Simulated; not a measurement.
# V_Br in Na3BrO (Pm-3m), charge +1

How does the lattice of Na3BrO (Pm-3m) respond to V_Br at charge +1, and which states lie at the filling edge? The model is a cell of 60 host atoms with 1 Br taken out.

Program: an electronic-structure code. Level of theory: plane-wave PAW DFT, PBEsol and r2SCAN; relaxation and single points of a defect supercell at fixed charge in a uniform background. Results are calculated unless marked as measured.

**1. Starting point**

The cell holds 59 atoms: 36 Na, 11 Br and 12 O. Cell: a = 10.156 Å, b = 12.847 Å, c = 9.084 Å, α = 90.0°, β = 90.0°, γ = 108.4°. It derives from Na3BrO (space group Pm-3m). Nearest the centre at fractional (0.667, 0.667, 0.500): Na51 at 3.21 Å, Na36 at 3.21 Å, Na52 at 3.21 Å, Na24 at 3.21 Å, Na47 at 3.21 Å, Na32 at 3.21 Å, Na33 at 3.21 Å, Na48 at 3.21 Å. The cell carries charge +1.

The host's dielectric constants go in as inputs: 3.26 for the electrons alone, 9.40 with the ions, from a response run on this crystal (DFPT, PBEsol) at that run's own cell.

The cell's shortest repeat is 9.1 Å.

**2. Relaxing the atoms, PBEsol**

Random displacements of about 0.05 Å break the site symmetry at the start, so that the relaxation can reach a distorted minimum if there is one. Forces are taken at one point at (¼, ¼, ¼). The cell holds 1 electron fewer than the neutral one, with a uniform background that keeps it neutral on the whole.

qp1.relax/input.yaml reads:

```yaml
crystal:
  lattice:
    - [9.08406599, 4.54203299, 0.0]
    - [-9.08406599, 9.08406599, 0.0]
    - [0.0, 0.0, 9.08406599]
  atoms:
    - { symbol: Na, position: [0.16666667, 0.16666667, 0.25] }
    - { symbol: Na, position: [0.5, 0.0, 0.25] }
    - { symbol: Na, position: [0.83333333, 0.33333333, 0.25] }
    - { symbol: Na, position: [0.16666667, 0.41666667, 0.25] }
    - { symbol: Na, position: [0.5, 0.25, 0.25] }
    - { symbol: Na, position: [0.83333333, 0.08333333, 0.25] }
    - { symbol: Na, position: [0.0, 0.25, 0.0] }
    - { symbol: Na, position: [0.33333333, 0.08333333, 0.0] }
    - { symbol: Na, position: [0.66666667, 0.41666667, 0.0] }
    - { symbol: Br, position: [0.0, 0.0, 0.0] }
    - { symbol: Br, position: [0.33333333, 0.33333333, 0.0] }
    - { symbol: Br, position: [0.66666667, 0.16666667, 0.0] }
    - { symbol: O, position: [0.0, 0.25, 0.25] }
    - { symbol: O, position: [0.33333333, 0.08333333, 0.25] }
    - { symbol: O, position: [0.66666667, 0.41666667, 0.25] }
    - { symbol: Na, position: [0.16666667, 0.16666667, 0.75] }
    - { symbol: Na, position: [0.5, 0.0, 0.75] }
    - { symbol: Na, position: [0.83333333, 0.33333333, 0.75] }
    - { symbol: Na, position: [0.16666667, 0.41666667, 0.75] }
    - { symbol: Na, position: [0.5, 0.25, 0.75] }
    - { symbol: Na, position: [0.83333333, 0.08333333, 0.75] }
    - { symbol: Na, position: [0.0, 0.25, 0.5] }
    - { symbol: Na, position: [0.33333333, 0.08333333, 0.5] }
    - { symbol: Na, position: [0.66666667, 0.41666667, 0.5] }
    - { symbol: Br, position: [0.0, 0.0, 0.5] }
    - { symbol: Br, position: [0.33333333, 0.33333333, 0.5] }
    - { symbol: Br, position: [0.66666667, 0.16666667, 0.5] }
    - { symbol: O, position: [0.0, 0.25, 0.75] }
    - { symbol: O, position: [0.33333333, 0.08333333, 0.75] }
    - { symbol: O, position: [0.66666667, 0.41666667, 0.75] }
    - { symbol: Na, position: [0.16666667, 0.66666667, 0.25] }
    - { symbol: Na, position: [0.5, 0.5, 0.25] }
    - { symbol: Na, position: [0.83333333, 0.83333333, 0.25] }
    - { symbol: Na, position: [0.16666667, 0.91666667, 0.25] }
    - { symbol: Na, position: [0.5, 0.75, 0.25] }
    - { symbol: Na, position: [0.83333333, 0.58333333, 0.25] }
    - { symbol: Na, position: [0.0, 0.75, 0.0] }
    - { symbol: Na, position: [0.33333333, 0.58333333, 0.0] }
    - { symbol: Na, position: [0.66666667, 0.91666667, 0.0] }
    - { symbol: Br, position: [0.0, 0.5, 0.0] }
    - { symbol: Br, position: [0.33333333, 0.83333333, 0.0] }
    - { symbol: Br, position: [0.66666667, 0.66666667, 0.0] }
    - { symbol: O, position: [0.0, 0.75, 0.25] }
    - { symbol: O, position: [0.33333333, 0.58333333, 0.25] }
    - { symbol: O, position: [0.66666667, 0.91666667, 0.25] }
    - { symbol: Na, position: [0.16666667, 0.66666667, 0.75] }
    - { symbol: Na, position: [0.5, 0.5, 0.75] }
    - { symbol: Na, position: [0.83333333, 0.83333333, 0.75] }
    - { symbol: Na, position: [0.16666667, 0.91666667, 0.75] }
    - { symbol: Na, position: [0.5, 0.75, 0.75] }
    - { symbol: Na, position: [0.83333333, 0.58333333, 0.75] }
    - { symbol: Na, position: [0.0, 0.75, 0.5] }
    - { symbol: Na, position: [0.33333333, 0.58333333, 0.5] }
    - { symbol: Na, position: [0.66666667, 0.91666667, 0.5] }
    - { symbol: Br, position: [0.0, 0.5, 0.5] }
    - { symbol: Br, position: [0.33333333, 0.83333333, 0.5] }
    - { symbol: O, position: [0.0, 0.75, 0.75] }
    - { symbol: O, position: [0.33333333, 0.58333333, 0.75] }
    - { symbol: O, position: [0.66666667, 0.91666667, 0.75] }
  host:
    repeats: [1, 2, 2]
    atoms:
      - { symbol: Na, position: [0.16666667, 0.33333333, 0.5] }
      - { symbol: Na, position: [0.5, 0.0, 0.5] }
      # ... 13 more atoms of the perfect host
total_charge: 1
basis:
  ecutwfc: 420
  xc_grid: 2
hamiltonian:
  xc: pbesol
kpoints:
  mp_grid: { grid: [1, 1, 1], shift: [0.25, 0.25, 0.25] }
scf:
  occupations: { method: fixed }
  max_iter: 80
output:
  forces: true
  charged_corrections:
    epsilon: 3.26
    static_epsilon: 9.4
    defect_position: [0.666667, 0.666667, 0.5]
relax:
  f_tol: 0.02
  max_steps: 80
  random_displacement: { amplitude: 0.05, seed: 3852 }
checkpoint:
  write: "../qp1.relax.run"
  compress: false
  write_wavefunctions: true
  write_every: 100000
```

Run with:

```bash
$ dft run input.yaml --threads 4 --pin off --max-ram 7536MiB --backend cpu --events-out ev --progress --plain --runs-dir out
```

Numbers of over 12 decimals in the logs are rounded to 6 here.

Log:

```text
[... repeated set-up lines and file paths are left out, and long positions are rounded to six places ...]
Engine: dft, aarch64-unknown-linux-gnu
Pseudopotentials: kind: paw
Pseudopotential: Na, paw, valence charge 9, recommended cutoff 420 eV (normal), Na.paw
Pseudopotential: Br, paw, valence charge 7, recommended cutoff 420 eV (normal), Br.paw
Pseudopotential: O, paw, valence charge 6, recommended cutoff 420 eV (normal), O.paw
Functional definition: PBEsol
  exchange = pbesol_x
  correlation = pbesol_c
Crystal: 59 atoms, lattice volume = 1124.429 Å³
Basis set: ecut = 420 eV, 22007 PW (Γ), exchange–correlation on 144×180×128 points (8 copies of the dense FFT grid, shifted against one another)
Bands: 295, of which v1, the nominal top of the filled ones, is band 236 counted from 1 (235 counted from 0)
Symmetry: 1 space group operations
k-points: 1
Non-local potential: Na, projectors of the file, l = 0: 3, l = 1: 2, l = 2: 1
Non-local potential: Br, projectors of the file, l = 0: 2, l = 1: 2, l = 2: 2
Non-local potential: O, projectors of the file, l = 0: 2, l = 1: 2, l = 2: 1
PAW form: soft (Blöchl's): semilocal exchange-correlation on the pseudo side does not see the compensation charge
PAW frozen core: Na, regenerated for the run's functional, and the local potential with it (the file was generated under x = pbe(κ = 0.804, μ = 0.219515), c = pbe(β = 0.066725))
PAW frozen core: Br, regenerated for the run's functional, and the local potential with it (the file was generated under x = pbe(κ = 0.804, μ = 0.219515), c = pbe(β = 0.066725))
PAW frozen core: O, regenerated for the run's functional, and the local potential with it (the file was generated under x = pbe(κ = 0.804, μ = 0.219515), c = pbe(β = 0.066725))
PAW one-centre angular grid: Na, 110 points (default); XC on 64 Gauss nodes
PAW one-centre angular grid: Br, 110 points (default); XC on 64 Gauss nodes
PAW one-centre angular grid: O, 110 points (default); XC on 64 Gauss nodes
Initial density: superposition of atomic densities (neutral atoms scaled as one to the charged cell's electrons: chi_scale 0, normalization atom), corrected by the library's trained network
Initial wavefunctions: pseudopotential atomic-orbital guess
Functional: x = pbesol(κ = 0.804, μ = 0.123457), c = pbesol(β = 0.046)
SCF iter   1: F=—  HF=-90016.008183 eV  |F-HF|=—  |Δ(HF+E_count)|=         —  Δρ=5.03e-3  dr2=5.43e-1  ethr=1.77e-3  ⟨swp⟩=5.0  Hψ=845  notcnv=0  defer=57
preconditioner: auto → Resta (q_TF=auto, 2.361 Å⁻¹)  ε∞=2.2  [insulator: Δε(μ)=1.671 eV  Ē_g=20.259 eV  n_scr=252 (ndim 8)  ℏωp=22.1 eV  f_vac=0.043  ε∞_Penn≈2.2]
SCF iter   2: F=—  HF=-90015.839813 eV  |F-HF|=—  |Δ(HF+E_count)|=   1.68e-1  Δρ=2.48e-3  dr2=1.48e-1  ethr=1.15e-4  ⟨swp⟩=2.0  Hψ=408  notcnv=0  defer=57
SCF iter   3: F=—  HF=-90015.814375 eV  |F-HF|=—  |Δ(HF+E_count)|=   2.54e-2  Δρ=2.24e-3  dr2=6.34e-2  ethr=3.14e-5  ⟨swp⟩=3.0  Hψ=331  notcnv=0  defer=57
SCF iter   4: F=—  HF=-90015.800719 eV  |F-HF|=—  |Δ(HF+E_count)|=   1.37e-2  Δρ=5.43e-4  dr2=6.10e-3  ethr=1.34e-5  ⟨swp⟩=2.0  Hψ=332  notcnv=0  defer=57
SCF iter   5: F=—  HF=-90015.799568 eV  |F-HF|=—  |Δ(HF+E_count)|=   1.15e-3  Δρ=2.51e-4  dr2=8.19e-4  ethr=1.29e-6  ⟨swp⟩=2.0  Hψ=353  notcnv=0  defer=57
SCF iter   6: F=—  HF=-90015.799664 eV  |F-HF|=—  |Δ(HF+E_count)|=   9.60e-5  Δρ=2.00e-4  dr2=5.07e-4  ethr=1.73e-7  ⟨swp⟩=2.0  Hψ=331  notcnv=0  defer=57
SCF iter   7: F=—  HF=-90015.799625 eV  |F-HF|=—  |Δ(HF+E_count)|=   3.93e-5  Δρ=5.01e-5  dr2=4.12e-5  ethr=1.07e-7  ⟨swp⟩=2.0  Hψ=313  notcnv=0  defer=57
SCF iter   8: F=—  HF=-90015.799635 eV  |F-HF|=—  |Δ(HF+E_count)|=   9.83e-6  Δρ=3.39e-5  dr2=1.42e-5  ethr=2.12e-9  ⟨swp⟩=5.0  Hψ=841  notcnv=0
SCF iter   9: F=-90015.799634 eV  HF=-90015.799634 eV  |F-HF|=2.54e-7  |Δ(HF+E_count)|=   1.26e-6  Δρ=8.23e-6  dr2=7.40e-7  ethr=2.12e-9  ⟨swp⟩=4.0  Hψ=661  notcnv=0
SCF 1 converged in 9 iterations: F = -90015.799634 eV  dr2 = 7.40e-7
  greatest PAW one-centre occupation: 0.999 electrons in one spin orbital (limit 2), on the Na atom at site 47 (counted from 0), in its partial waves of l = 0
relax step   1: F+E_penalty+E_count = -90015.79963378 eV  Δ(F+E_penalty+E_count) = +0.000e0 eV  max|allowed force component| = 7.418e-1 eV/Å  Δτ_max = 0.0000 Å  (9 SCF iters, dr2 threshold 1.00e-5 eV, accepted)
[... the SCF cycles and remarks between the steps are left out from here to the last step ...]
relax step   2: F+E_penalty+E_count = -90016.43131727 eV  Δ(F+E_penalty+E_count) = -6.317e-1 eV  max|allowed force component| = 2.872e-1 eV/Å  Δτ_max = 0.1950 Å  (7 SCF iters, dr2 threshold 3.44e-5 eV, accepted)
relax step   3: F+E_penalty+E_count = -90016.53407591 eV  Δ(F+E_penalty+E_count) = -1.028e-1 eV  max|allowed force component| = 1.515e-2 eV/Å  Δτ_max = 0.0541 Å  (7 SCF iters, dr2 threshold 5.16e-6 eV, accepted)
iter 1 solved again at ethr=4.59e-10 eV; its pass at ethr=3.10e-3 eV (dr2=2.17e-6 eV) is discarded
SCF iter   1: F=—  HF=-90016.536381 eV  |F-HF|=—  |Δ(HF+E_count)|=         —  Δρ=1.22e-5  dr2=2.18e-6  ethr=4.59e-10  ⟨swp⟩=1.0  Hψ=717  notcnv=0  defer=55
SCF iter   2: F=—  HF=-90016.534075 eV  |F-HF|=—  |Δ(HF+E_count)|=   2.31e-3  Δρ=9.29e-6  dr2=1.38e-6  ethr=4.59e-10  ⟨swp⟩=2.0  Hψ=476  notcnv=0  defer=55
SCF iter   3: F=—  HF=-90016.534076 eV  |F-HF|=—  |Δ(HF+E_count)|=   6.99e-7  Δρ=6.88e-6  dr2=8.61e-7  ethr=2.92e-10  ⟨swp⟩=2.0  Hψ=321  notcnv=0  defer=55
SCF iter   4: F=-90016.534077 eV  HF=-90016.534077 eV  |F-HF|=6.08e-8  |Δ(HF+E_count)|=   5.57e-7  Δρ=2.39e-6  dr2=6.18e-8  ethr=2.12e-11  ⟨swp⟩=3.0  Hψ=856  notcnv=0
SCF 4 converged in 4 iterations: F = -90016.534077 eV  dr2 = 6.18e-8
relax step   4: F+E_penalty+E_count = -90016.53407664 eV  Δ(F+E_penalty+E_count) = -7.330e-7 eV  max|allowed force component| = 1.516e-2 eV/Å  Δτ_max = 0.0000 Å  (4 SCF iters, accepted)
NSCF: frozen V_eff on 1 k-points
the band table was solved once a step of the walk had ended and its energy, with any forces and stress, was formed, with the checks that follow a solve (1256 applications of the Hamiltonian). They found nothing against the state; [...]
SCF converged after 4 iterations
Free energy (F): -90016.534077 eV
Harris-Foulkes:  -90016.534077 eV  (|F-HF|=6.08e-8)
Internal energy: -90016.534077 eV  (E = F + TS)
E sigma→0 (E₀):  -90016.534077 eV
Fermi energy:    3.317023 eV
--- Per-component energies (eV) ---
  E_band       = -7655.970173
  E_kinetic    = 7920.930588
  E_local      = -54763.853984  (includes V_loc(G=0)·N_el)
  E_nonlocal   = 5533.132150
  E_hartree    = 19837.053302
  E_xc         = -5151.097289
  E_vxc        = -4075.324790  (∫ρ·V_xc dr)
  E_paw        = -35173.956025  (= ΣΔE_a)
  E_vpaw       = -1944.992682  (= ΣTr[D̂ρ^β])
  E_aug_tail   = 0.028264  (compensation charges beyond the density's cutoff)
  E_ewald      = -28222.178487
  E_core_change = 3.407404  (= ΣΔE_core)
  E_smearing   = -0.000000  (= −TS)
  E_closure    = -0.000000  (closes the sum)
  E_deformation_potential = 11.165164  (in the stress; not in F)
  Σ components = -90016.534077   (vs F -90016.534077, Δ=0.00e0)
--- Forces (eV/Å), atoms counted from 1 ---
  atom   1  Na     0.00218270     0.00078783     0.00775808
  atom   2  Na    -0.00115984     0.00152866     0.00021422
  [... 21 atoms left out ...]
  atom  24  Na     0.00107076    -0.00409579    -0.00630112
  [... 7 atoms left out ...]
  atom  32  Na     0.00041546     0.00169924    -0.00313486
  atom  33  Na    -0.00266667     0.00333388    -0.00409881
  [... 1 atom left out ...]
  atom  35  Na     0.00770268    -0.00285442    -0.00445749
  atom  36  Na    -0.00599631     0.00495553    -0.00137388
  [... 10 atoms left out ...]
  atom  47  Na     0.00012139    -0.00246227     0.00884855
  atom  48  Na     0.00022300     0.00342909     0.00323718
  [... 2 atoms left out ...]
  atom  51  Na     0.00120135    -0.00094133     0.00822669
  atom  52  Na     0.00303249     0.00360918     0.00146926
  [... 1 atom left out ...]
  atom  54  Na    -0.00248792     0.00252090     0.00194159
  [... 5 atoms left out ...]
  max |Σ_I F_I| component: 1.84e-4 eV/Å
--- Charged-cell corrections in eV (Makov–Payne, q = +1.000 e, ε = 9.400) ---
  F (periodic)     = -90016.534077  (uncorrected; the corrections below are reported, never added to it)
  E_corr1          = +0.204511  (monopole, q²α_M/2εL)
  F Makov-Payne    = -90016.329565  (F + E_corr1; no measured alignment; for a localised charge, not one spread in a band: unchecked)
  no potential alignment in this run, which stands beside a crystal: run the host's input off dft write-host-input, and read the two finished runs by dft place-levels (neither reads a slab, a wire or a sheet, whose cell leaves a vacuum)
--- Band table (eV) ---
  k-point 0: bands = ["-46.6678", "-46.6624", "-46.6565", "-46.6537", [... 287 left out ...] "10.9417", "10.9903", "11.0536", "11.0678"]
--- Relaxed structure (4 steps of the walk, 4 accepted, 0 SCFs on fresh bases) ---
  F+E_penalty+E_count = -90016.53407664 eV   max|allowed force component| = 1.516e-2 eV/Å
  atoms:
    - { symbol: Na, position: [0.166689, 0.166497, 0.249237] }
    - { symbol: Na, position: [0.500163, 0.001109, 0.248834] }
    [... 21 atoms left out ...]
    - { symbol: Na, position: [0.667046, 0.407026, 0.498712] }
    [... 7 atoms left out ...]
    - { symbol: Na, position: [0.493875, 0.493363, 0.240169] }
    - { symbol: Na, position: [0.839162, 0.839002, 0.240262] }
    [... 1 atom left out ...]
    - { symbol: Na, position: [0.493363, 0.753230, 0.239660] }
    - { symbol: Na, position: [0.839895, 0.579506, 0.239242] }
    [... 10 atoms left out ...]
    - { symbol: Na, position: [0.493878, 0.493332, 0.756767] }
    - { symbol: Na, position: [0.839801, 0.839746, 0.757699] }
    [... 2 atoms left out ...]
    - { symbol: Na, position: [0.839623, 0.580123, 0.758006] }
    - { symbol: Na, position: [0.012656, 0.753295, 0.498907] }
    [... 1 atom left out ...]
    - { symbol: Na, position: [0.667252, 0.926356, 0.499038] }
    [... 5 atoms left out ...]
```

Wall time 60 s (4 threads of Arm Neoverse V1, shared host); peak memory 2 GiB; 3.8 min of CPU time.

Relaxation path:

| step | energy less that of the first step (eV) | largest force component (eV/Å) |
| --- | --- | --- |
| 1 | 0.0000 | 0.7418 |
| 2 | -0.6317 | 0.2872 |
| 3 | -0.7344 | 0.0152 |
| 4 | -0.7344 | 0.0152 |

The atoms that moved most (Å, from the sites as typed, ahead of the random displacement, the mean shift of all atoms taken out):

| atom | dx | dy | dz | length |
| --- | --- | --- | --- | --- |
| Na36 | 0.092 | -0.004 | -0.087 | 0.127 |
| Na54 | -0.085 | 0.092 | 0.002 | 0.126 |
| Na35 | -0.092 | 0.001 | -0.083 | 0.124 |
| Na24 | 0.088 | -0.084 | -0.001 | 0.122 |
| Na52 | 0.082 | 0.089 | 0.001 | 0.121 |
| Na48 | -0.002 | 0.089 | 0.081 | 0.120 |
| Na50 | -0.081 | 0.003 | 0.088 | 0.119 |
| Na53 | -0.086 | -0.082 | -0.001 | 0.119 |

The largest force component ends at 0.0152 eV/Å, within the tolerance of 0.02 eV/Å. The energy fell by 0.73 eV, counted from the randomly displaced start.

The atoms nearest to the centre after the run:

| atom | distance (Å) |
| --- | --- |
| Na47 | 3.318 |
| Na50 | 3.322 |
| Na48 | 3.323 |
| Na51 | 3.324 |
| Na33 | 3.329 |
| Na53 | 3.330 |
| Na52 | 3.334 |
| Na54 | 3.334 |
| Na24 | 3.337 |
| Na32 | 3.337 |
| Na35 | 3.341 |
| Na36 | 3.348 |

[end of part 1 of 2]

[Logs are printed without paths, hosts, clocks, repeated set-up lines and the standing remarks that a program may print on its own settings, such as how far it seeks lower states.]

[Hosts, paths, dates, database ids (printed as entryN), source tags and the programs' standing remarks are cut or masked in the printed files.]

[A defect's name tells the site on which it was built; relaxed atoms can leave that site.]

[For some hosts the program warned that the k-mesh of the response run may be too coarse for force constants and the static dielectric constant; such warnings are not shown here.]
